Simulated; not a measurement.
# Levels of theory for the phonons of InAs (F-43m), part 2 of 3

Which level is worth its cost for the vibrations of InAs (F-43m)?

DFT PBEsol, scalar-relativistic, plane waves, PAW (the session's first sound run).

So far. Step 3 (Relaxing to small forces for the phonons): The forces vanish by symmetry and the pressure is 0.009 GPa, within the tolerances set. The cell now holds 28.19 Å³/atom.

The database entry behind the starting cell differs from later determinations by our own check (about 0.4 % short), so it need not match the best structure at ambient conditions.

### Step 4. Phonons at this level, cutoff 420 eV, level PBEsol, PAW

Phonons at the base level, against which the other rungs are read.

Input file input.yaml:

```yaml
crystal:
  lattice:
    - [0.0, 3.0433151339, 3.0433151339]
    - [3.0433151339, 0.0, 3.0433151339]
    - [3.0433151339, 3.0433151339, 0.0]
  atoms:
    - { symbol: In, position: [0.0, 0.0, 0.0] }
    - { symbol: As, position: [0.25, 0.25, 0.25] }
kpoints:
  mp_grid: { grid: [12, 12, 12] }
hamiltonian:
  xc: pbesol
scf:
  occupations: { method: methfessel_paxton, width: 0.2 }
output:
  eigenvalues: true
phonons:
  method: dfpt
```

Command:

```sh
> dft run input.yaml --threads 8 --pin off --max-ram 16384MiB --backend cpu --events-out ev --progress --plain --runs-dir out
```

Numbers of over 12 decimals in the logs are rounded to 6 here.

Output:

```text
zone centre: on kpoints.mp_grid the ground state, and the responses unless they are solved on pairs of k-points, stand on 163 of the mesh's 1728 k-points, reduced under 8 symmetry operations, with k and −k counted as one. Each operation leaves every solved displacement unchanged or reverses it
[...]
Crystal: 2 atoms, lattice volume = 56.373 Å³
Basis set: ecut = 420 eV, 1067 PW (Γ), exchange–correlation on 60×60×60 points (8 copies of the dense FFT grid, shifted against one another)
Bands: 18, of which v1, the nominal top of the filled ones, is band 14 counted from 1 (13 counted from 0)
Symmetry: 24 space group operations
k-points: 163 of 1728 (irreducible under 8 space group operations, time reversal used)
[...]
SCF iter   1: F=—  HF=-10338.835957 eV  |F-HF|=—  |Δ(HF+E_count)|=         —  Δρ=4.47e-3  dr2=1.97e-2  ethr=1.77e-3  ⟨swp⟩=5.0  Hψ=13687  notcnv=0
[...]
SCF iter   9: F=-10338.828318 eV  HF=-10338.828318 eV  |F-HF|=1.82e-12  |Δ(HF+E_count)|=  2.91e-11  S|Δr|=    0.00e0  Δρ=3.88e-8  dr2=6.58e-13  ethr=1.00e-12  ⟨swp⟩=5.7  Hψ=11448  notcnv=0
SCF 1 converged in 9 iterations: F = -10338.828318 eV  dr2 = 6.58e-13
[...]
DFPT response loops at Γ: preconditioner auto → Kerker (q_TF=auto, 2.428 Å⁻¹) (partly filled bands, converged f_vac=0.092); β = 1.00, the filter's whole step (`scf.mixing.beta` (0.50) is not read by the response loops under this deck's `scf.mixing.preconditioner`; to damp them name `kerker` or `kerker_dos`, under which they read `scf.mixing.beta`, and type it under 1.00, their step now; both keys bind the ground state too); Broyden in place of MSR1
SCF converged after 9 iterations
[...]
Free energy (F): -10338.828318 eV
[...]
Internal energy: -10338.828761 eV  (E = F + TS)
E sigma→0 (E₀):  -10338.828428 eV
Entropy (-TS):   0.000443 eV (0.221 meV/atom)
Fermi energy:    7.492524 eV
[...]
--- Band table (eV; the first three rows and the last of 163) ---
  k-point 0: bands = [... 10 lower, -4.3185, 7.0619, 7.4486, 7.4486, 7.4486, 11.3082, 11.3082, 11.3082]
  k-point 1: bands = [... 10 lower, -4.2479, 6.1059, 7.3594, 7.3594, 8.1617, 11.3224, 11.4408, 11.4408]
  k-point 2: bands = [... 10 lower, -4.0440, 4.9090, 7.1423, 7.1423, 8.5761, 11.6620, 11.7442, 11.7442]
  k-point 162: bands = [... 10 lower, -2.3266, 1.7991, 4.5484, 4.6319, 11.5480, 11.6563, 12.3252, 13.4259]
--- Phonons (Γ-DFPT): 2 representative perturbations + reference, on 163 of 1728 k-points (Σ response iterations 6) ---
  k mesh reduced under 8 symmetry operations, with k and −k counted as one. Each operation leaves every solved displacement unchanged or reverses it
  ASR residual: 7.577e-5 → 0.000e0 eV/Å²; symmetrization residual: 2.354e-6 eV/Å²
  ASR residual per site (eV/Å²): 7.58e-5 3.80e-5
  Γ frequencies (cm⁻¹): 0.00 0.00 0.00 207.96 207.96 207.96
  non-analytic LO–TO correction: not included (Born effective charges unavailable; polar crystals: no LO–TO splitting at Γ)
```

Wall time 14 s (8 threads of Arm Neoverse N1, shared host); peak memory 0.83 GiB; 97 s of CPU time.

This step gave:

- sum-rule residual before enforcement: 7.58e-5 eV/Å²
- point group: -43m
- highest optical mode at the zone centre (no LO-TO term): 208.0 cm⁻¹
- lowest optical zone-centre mode: 208.0 cm⁻¹

Patterns of degenerate modes are one choice out of their space. The modes at Γ (shares of kinetic energy by element, %):

```
mode  frequency (cm⁻¹)  symmetry  In %  As %
   1               0.0  acoustic    61    39
   2               0.0  acoustic    61    39
   3               0.0  acoustic    61    39
   4             208.0        T2    39    61
   5             208.0        T2    39    61
   6             208.0        T2    39    61
```

Displacements in mode 4 (208.0 cm⁻¹), the largest set to 1:
```
In1  0.00 -0.65  0.00
As2  0.00  1.00  0.00
```

Acoustic zeros apart, the lowest mode solved is real, 208 cm⁻¹.

### Step 5. Relaxation at the next level, cutoff 420 eV, level LDA, PAW

LDA is the simplest rung. It overbinds, so a smaller cell is to be expected. The cell is relaxed at this level first, starting from the base cell; the level goes from PBEsol, PAW to LDA, PAW.

This step: DFT LDA, scalar-relativistic, plane waves, PAW.

input.yaml, the sections that differ from step 4:

```yaml
hamiltonian:
  xc: lda
output:
  forces: true
  stress: true
  eigenvalues: true
relax:
  adjacent_minimum: "off"
  f_tol: 0.001
  max_steps: 60
  cell: { stress_tol: 0.01 }
# crystal, kpoints, scf: as in step 4
# phonons: removed
```

Output:

```text
[...]
Crystal: 2 atoms, lattice volume = 56.373 Å³
Basis set: ecut = 420 eV, 1067 PW (Γ)
Bands: 18, of which v1, the nominal top of the filled ones, is band 14 counted from 1 (13 counted from 0)
Symmetry: 24 space group operations
[...]
k-points: 72 of 1728 (time reversal used)
[...]
k-point 71: bands = [... 10 lower, -2.2153, 1.8474, 4.6514, 4.7249, 11.8349, 11.8920, 12.5712, 13.6605]
--- Relaxed structure (4 steps of the walk, 4 accepted, 1 SCFs on fresh bases) ---
[...]
cell:  # Å, volume = 54.7034 Å³
    - [0, 3.012970, 3.012970]
    - [3.012970, 0, 3.012970]
    - [3.012970, 3.012970, 0]
  atoms:
    - { symbol: In, position: [0, 0, 0] }
    - { symbol: As, position: [0.250000, 0.250000, 0.250000] }
[key lines of the parts left out:]
SCF converged after 6 iterations
Free energy (F): -10231.245698 eV
Fermi energy:    7.716542 eV
P = ⅓ Tr σ = -0.0015 GPa (-0.015 kbar)
```

It took 9 s on 8 threads; peak memory 0.5 GiB.

Step by step:

```
step  energy less that of the first step (eV)  largest force component (eV/Å)  pressure (GPa)  volume (Å³)
   1                                   0.0000                          0.0000           -1.68        56.37
   2                                  -0.0080                          0.0000            0.71        54.08
   3                                  -0.0093                          0.0000           -0.04        54.74
   4                                  -0.0093                          0.0000            0.00        54.70
  5*                                  -0.0090                          0.0000            0.00        54.70
```

Relaxation steps marked * repeat the geometry before them on a plane-wave basis chosen anew for their cell, so energy and pressure can jump there.

Forces are held to the 24 operations that the run works with; a distortion that breaks them can't arise in this run.

```
conventional cell, symmetrised  before  after  change
                         a (Å)   6.087  6.026  -1.0 %
                         b (Å)   6.087  6.026  -1.0 %
                         c (Å)   6.087  6.026  -1.0 %
              volume (Å³/atom)   28.19  27.35  -3.0 %
```

The relaxed structure:

```xyz
2
Lattice="0.0000 3.0130 3.0130 3.0130 0.0000 3.0130 3.0130 3.0130 0.0000" Properties=species:S:1:pos:R:3 pbc="T T T"
In    0.0000    0.0000    0.0000
As    1.5065    1.5065    1.5065
```

Numbers from this step:

| Property | Result |
| --- | --- |
| pressure | -0.001493 GPa |
| volume per atom | 27.35 Å³ |

The volume is 27.35 Å³/atom, -3.0 % against the base level.

### Step 6. Phonons at this level, cutoff 420 eV, level LDA, PAW

Phonons at this level's own cell.

input.yaml, the sections that differ from step 5:

```yaml
crystal:
  lattice:
    - [0.0, 3.0129696987, 3.0129696987]
    - [3.0129696987, 0.0, 3.0129696987]
    - [3.0129696987, 3.0129696987, 0.0]
  atoms:
    - { symbol: In, position: [0.0, 0.0, 0.0] }
    - { symbol: As, position: [0.25, 0.25, 0.25] }
output:
  eigenvalues: true
phonons:
  method: dfpt
# kpoints, hamiltonian, scf: as in step 5
# relax: removed
```

Output:

```text
[...]
Crystal: 2 atoms, lattice volume = 54.703 Å³
Basis set: ecut = 420 eV, 1067 PW (Γ), exchange–correlation on 60×60×60 points (8 copies of the dense FFT grid, shifted against one another)
Bands: 18, of which v1, the nominal top of the filled ones, is band 14 counted from 1 (13 counted from 0)
Symmetry: 24 space group operations
k-points: 163 of 1728 (irreducible under 8 space group operations, time reversal used)
[...]
k-point 1: bands = [... 10 lower, -4.2580, 6.3042, 7.5793, 7.5793, 8.3952, 11.5360, 11.6512, 11.6512]
  k-point 2: bands = [... 10 lower, -4.0424, 5.0716, 7.3505, 7.3505, 8.7976, 11.9024, 11.9656, 11.9656]
  k-point 162: bands = [... 10 lower, -2.2153, 1.8474, 4.6514, 4.7249, 11.8349, 11.8920, 12.5712, 13.6605]
[...]
ASR residual: 5.732e-5 → 0.000e0 eV/Å²; symmetrization residual: 6.290e-6 eV/Å²
  ASR residual per site (eV/Å²): 5.73e-5 5.15e-5
  Γ frequencies (cm⁻¹): 0.00 0.00 0.00 213.77 213.77 213.77
[...]
[key lines of the parts left out:]
SCF converged after 8 iterations
Free energy (F): -10231.245698 eV
Fermi energy:    7.716542 eV
```

Wall time 13 s (8 threads); peak memory 0.79 GiB.

The highest optical mode at the zone centre (no LO-TO term) is 213.8 cm⁻¹, +5.8 cm⁻¹ against the base run, at a volume -3.0 % from the base.

### Step 7. Relaxation at the next level, cutoff 420 eV, level PBE, PAW

PBE is the common GGA; it tends to give cells a little large. The cell is relaxed at this level first, starting from the base cell; the level goes from PBEsol, PAW to PBE, PAW.

This step: DFT PBE, scalar-relativistic, plane waves, PAW.

Input file input.yaml:

```yaml
crystal:
  lattice:
    - [0.0, 3.0433151339, 3.0433151339]
    - [3.0433151339, 0.0, 3.0433151339]
    - [3.0433151339, 3.0433151339, 0.0]
  atoms:
    - { symbol: In, position: [0.0, 0.0, 0.0] }
    - { symbol: As, position: [0.25, 0.25, 0.25] }
kpoints:
  mp_grid: { grid: [12, 12, 12] }
hamiltonian:
  xc: pbe
scf:
  occupations: { method: methfessel_paxton, width: 0.2 }
output:
  forces: true
  stress: true
  eigenvalues: true
relax:
  adjacent_minimum: "off"
  f_tol: 0.001
  max_steps: 60
  cell: { stress_tol: 0.01 }
```

Output:

```text
[...]
Crystal: 2 atoms, lattice volume = 56.373 Å³
Basis set: ecut = 420 eV, 1067 PW (Γ), exchange–correlation on 60×60×60 points (8 copies of the dense FFT grid, shifted against one another)
Bands: 18, of which v1, the nominal top of the filled ones, is band 14 counted from 1 (13 counted from 0)
Symmetry: 24 space group operations
[...]
k-points: 72 of 1728 (time reversal used)
[...]
k-point 71: bands = [... 10 lower, -2.7092, 1.5400, 4.2925, 4.3859, 10.8830, 11.2362, 11.7800, 13.0203]
--- Relaxed structure (4 steps of the walk, 4 accepted, 1 SCFs on fresh bases) ---
[...]
cell:  # Å, volume = 59.1951 Å³
    - [0, 3.093276, 3.093276]
    - [3.093276, 0, 3.093276]
    - [3.093276, 3.093276, 0]
  atoms:
    - { symbol: In, position: [0, 0, 0] }
    - { symbol: As, position: [0.25, 0.25, 0.25] }
[key lines of the parts left out:]
SCF converged after 7 iterations
Free energy (F): -10454.468899 eV
Fermi energy:    7.008834 eV
P = ⅓ Tr σ = -0.0046 GPa (-0.046 kbar)
```

It took 9.3 s on 8 threads; peak memory 0.51 GiB; 65 s of CPU time.

Relaxation path:

```
step  energy less that of the first step (eV)  largest force component (eV/Å)  pressure (GPa)  volume (Å³)
   1                                   0.0000                          0.0000            2.66        56.37
   2                                  -0.0194                          0.0000           -0.73        60.13
   3                                  -0.0217                          0.0000           -0.07        59.27
   4                                  -0.0217                          0.0000            0.00        59.20
  5*                                  -0.0223                          0.0000            0.00        59.20
```

Relaxation steps marked * repeat the geometry before them on a plane-wave basis chosen anew for their cell, so energy and pressure can jump there.

The run keeps the 24 symmetry operations that it works with, so distortions that break them were not tested.

```
conventional cell, symmetrised  before  after  change
                         a (Å)   6.087  6.187  +1.6 %
                         b (Å)   6.087  6.187  +1.6 %
                         c (Å)   6.087  6.187  +1.6 %
              volume (Å³/atom)   28.19  29.60  +5.0 %
```

Final coordinates:

```cif
data_structure
_symmetry_space_group_name_H-M 'P 1'
_symmetry_Int_Tables_number 1
_cell_length_a 4.3746
_cell_length_b 4.3746
_cell_length_c 4.3746
_cell_angle_alpha 60.000
_cell_angle_beta 60.000
_cell_angle_gamma 60.000
_cell_volume 59.20
loop_
_atom_site_label
_atom_site_type_symbol
_atom_site_fract_x
_atom_site_fract_y
_atom_site_fract_z
_atom_site_occupancy
In1 In 0.00000 0.00000 0.00000 1
As2 As 0.25000 0.25000 0.25000 1
```

The volume is 29.60 Å³/atom, +5.0 % against the base level.

The cell grew by 5.0 % in volume.

### Step 8. Phonons at this level, cutoff 420 eV, level PBE, PAW

Phonons at this level's own cell.

input.yaml, the sections that differ from step 7:

```yaml
crystal:
  lattice:
    - [0.0, 3.0932758169, 3.0932758169]
    - [3.0932758169, 0.0, 3.0932758169]
    - [3.0932758169, 3.0932758169, 0.0]
  atoms:
    - { symbol: In, position: [0.0, 0.0, 0.0] }
    - { symbol: As, position: [0.25, 0.25, 0.25] }
output:
  eigenvalues: true
phonons:
  method: dfpt
# kpoints, hamiltonian, scf: as in step 7
# relax: removed
```

Output:

```text
[...]
Crystal: 2 atoms, lattice volume = 59.195 Å³
Basis set: ecut = 420 eV, 1139 PW (Γ), exchange–correlation on 60×60×60 points (8 copies of the dense FFT grid, shifted against one another)
Bands: 18, of which v1, the nominal top of the filled ones, is band 14 counted from 1 (13 counted from 0)
Symmetry: 24 space group operations
k-points: 163 of 1728 (irreducible under 8 space group operations, time reversal used)
[...]
k-point 1: bands = [... 10 lower, -4.4163, 5.5813, 6.8828, 6.8828, 7.5880, 10.8566, 10.9689, 10.9689]
  k-point 2: bands = [... 10 lower, -4.2320, 4.4639, 6.6846, 6.6846, 8.0112, 11.1592, 11.2541, 11.2541]
  k-point 162: bands = [... 10 lower, -2.7092, 1.5400, 4.2925, 4.3859, 10.8830, 11.2362, 11.7800, 13.0203]
[...]
ASR residual: 7.235e-5 → 0.000e0 eV/Å²; symmetrization residual: 4.874e-6 eV/Å²
  ASR residual per site (eV/Å²): 6.72e-5 7.24e-5
  Γ frequencies (cm⁻¹): 0.00 0.00 0.00 198.07 198.07 198.07
[...]
[key lines of the parts left out:]
SCF converged after 9 iterations
Free energy (F): -10454.468899 eV
Fermi energy:    7.008834 eV
```

Run time: 15 s. Hardware: 8 threads; peak memory 0.85 GiB.

The highest optical mode at the zone centre (no LO-TO term) is 198.1 cm⁻¹, -9.9 cm⁻¹ against the base run, at a volume +5.0 % from the base.

### Step 9. Relaxation at the next level, cutoff 420 eV, level PBE+D3(BJ), PAW

PBE is the common GGA; it tends to give cells a little large. A dispersion correction is added, which pulls weakly bound parts together and so changes the cell and the soft modes. The cell is relaxed at this level first, starting from the base cell; the level goes from PBEsol, PAW to PBE+D3(BJ), PAW. More than one thing changes, so a shift can't be laid on one alone.

This step: DFT PBE+D3(BJ), scalar-relativistic, plane waves, PAW.

Input file input.yaml:

```yaml
crystal:
  lattice:
    - [0.0, 3.0433151339, 3.0433151339]
    - [3.0433151339, 0.0, 3.0433151339]
    - [3.0433151339, 3.0433151339, 0.0]
  atoms:
    - { symbol: In, position: [0.0, 0.0, 0.0] }
    - { symbol: As, position: [0.25, 0.25, 0.25] }
kpoints:
  mp_grid: { grid: [12, 12, 12] }
hamiltonian:
  xc: pbe
  dispersion: d3bj
scf:
  occupations: { method: methfessel_paxton, width: 0.2 }
output:
  forces: true
  stress: true
  eigenvalues: true
relax:
  adjacent_minimum: "off"
  f_tol: 0.001
  max_steps: 60
  cell: { stress_tol: 0.01 }
```

Output:

```text
[...]
Crystal: 2 atoms, lattice volume = 56.373 Å³
Basis set: ecut = 420 eV, 1067 PW (Γ), exchange–correlation on 60×60×60 points (8 copies of the dense FFT grid, shifted against one another)
Bands: 18, of which v1, the nominal top of the filled ones, is band 14 counted from 1 (13 counted from 0)
Symmetry: 24 space group operations
[...]
k-points: 72 of 1728 (time reversal used)
[...]
k-point 71: bands = [... 10 lower, -2.3114, 1.8690, 4.6143, 4.7027, 11.5097, 11.7180, 12.3506, 13.5082]
--- Relaxed structure (3 steps of the walk, 3 accepted, 1 SCFs on fresh bases) ---
[...]
cell:  # Å, volume = 57.0539 Å³
    - [0, 3.055520, 3.055520]
    - [3.055520, 0, 3.055520]
    - [3.055520, 3.055520, 0]
  atoms:
    - { symbol: In, position: [0, 0, 0] }
    - { symbol: As, position: [0.25, 0.25, 0.25] }
[key lines of the parts left out:]
SCF converged after 6 iterations
Free energy (F): -10455.080586 eV
Fermi energy:    7.474794 eV
P = ⅓ Tr σ = -0.0048 GPa (-0.048 kbar)
```

Elapsed: 7.7 s, on 8 threads; peak memory 0.5 GiB; 53 s of CPU time.

Step by step:

```
step  energy less that of the first step (eV)  largest force component (eV/Å)  pressure (GPa)  volume (Å³)
   1                                   0.0000                          0.0000            0.66        56.37
   2                                  -0.0010                          0.0000           -0.23        57.29
   3                                  -0.0012                          0.0000            0.00        57.05
  4*                                  -0.0014                          0.0000            0.00        57.05
```

Relaxation steps marked * repeat the geometry before them on a plane-wave basis chosen anew for their cell, so energy and pressure can jump there.

The run keeps the 24 symmetry operations that it works with, so distortions that break them were not tested.

```
conventional cell, symmetrised  before  after  change
                         a (Å)   6.087  6.111  +0.4 %
                         b (Å)   6.087  6.111  +0.4 %
                         c (Å)   6.087  6.111  +0.4 %
              volume (Å³/atom)   28.19  28.53  +1.2 %
```

Final coordinates:

```xyz
2
Lattice="0.0000 3.0555 3.0555 3.0555 0.0000 3.0555 3.0555 3.0555 0.0000" Properties=species:S:1:pos:R:3 pbc="T T T"
In    0.0000    0.0000    0.0000
As    1.5278    1.5278    1.5278
```

The volume is 28.53 Å³/atom, +1.2 % against the base level.

The cell grew by 1.2 % in volume.

### Step 10. Phonons at this level, cutoff 420 eV, level PBE+D3(BJ), PAW

Phonons at this level's own cell.

input.yaml, the sections that differ from step 9:

```yaml
crystal:
  lattice:
    - [0.0, 3.0555200465, 3.0555200465]
    - [3.0555200465, 0.0, 3.0555200465]
    - [3.0555200465, 3.0555200465, 0.0]
  atoms:
    - { symbol: In, position: [0.0, 0.0, 0.0] }
    - { symbol: As, position: [0.25, 0.25, 0.25] }
output:
  eigenvalues: true
phonons:
  method: dfpt
# kpoints, hamiltonian, scf: as in step 9
# relax: removed
```

Output:

```text
[...]
Crystal: 2 atoms, lattice volume = 57.054 Å³
Basis set: ecut = 420 eV, 1139 PW (Γ), exchange–correlation on 60×60×60 points (8 copies of the dense FFT grid, shifted against one another)
Bands: 18, of which v1, the nominal top of the filled ones, is band 14 counted from 1 (13 counted from 0)
Symmetry: 24 space group operations
k-points: 163 of 1728 (irreducible under 8 space group operations, time reversal used)
[...]
ASR residual: 7.557e-5 → 0.000e0 eV/Å²; symmetrization residual: 1.482e-6 eV/Å²
  pairwise dispersion correction: d3bj (s6 = 1.0, s8 = 0.7875, a1 = 0.4289, a2_bohr = 4.4407), with the weights of each atom's references fixed at the reference crystal's, and the forces and stress that the weights' published response gives there kept as a pressure on the atom's counted neighbours (hamiltonian.dispersion)
  ASR residual per site (eV/Å²): 7.56e-5 3.13e-5
  Γ frequencies (cm⁻¹): 0.00 0.00 0.00 207.94 207.94 207.94
[...]
[key lines of the parts left out:]
SCF converged after 9 iterations
Free energy (F): -10455.080586 eV
Fermi energy:    7.474795 eV
```

Run time: 15 s. Hardware: 8 threads; peak memory 0.83 GiB.

Patterns of degenerate modes are one choice out of their space. Modes at Γ, with each element's share of the kinetic energy:

```
mode  frequency (cm⁻¹)  symmetry  In %  As %
   1               0.0  acoustic    61    39
   2               0.0  acoustic    61    39
   3               0.0  acoustic    61    39
   4             207.9        T2    39    61
   5             207.9        T2    39    61
   6             207.9        T2    39    61
```

The highest optical mode at the zone centre (no LO-TO term) is 207.9 cm⁻¹, -0.0 cm⁻¹ against the base run, at a volume +1.2 % from the base.

[end of part 2 of 3]

[Logs are printed without paths, hosts, clocks, repeated set-up lines and the standing remarks that a program may print on its own settings, such as how far it seeks lower states.]

[Hosts, paths, dates, database ids (printed as entryN), source tags and the programs' standing remarks are cut or masked in the printed files.]
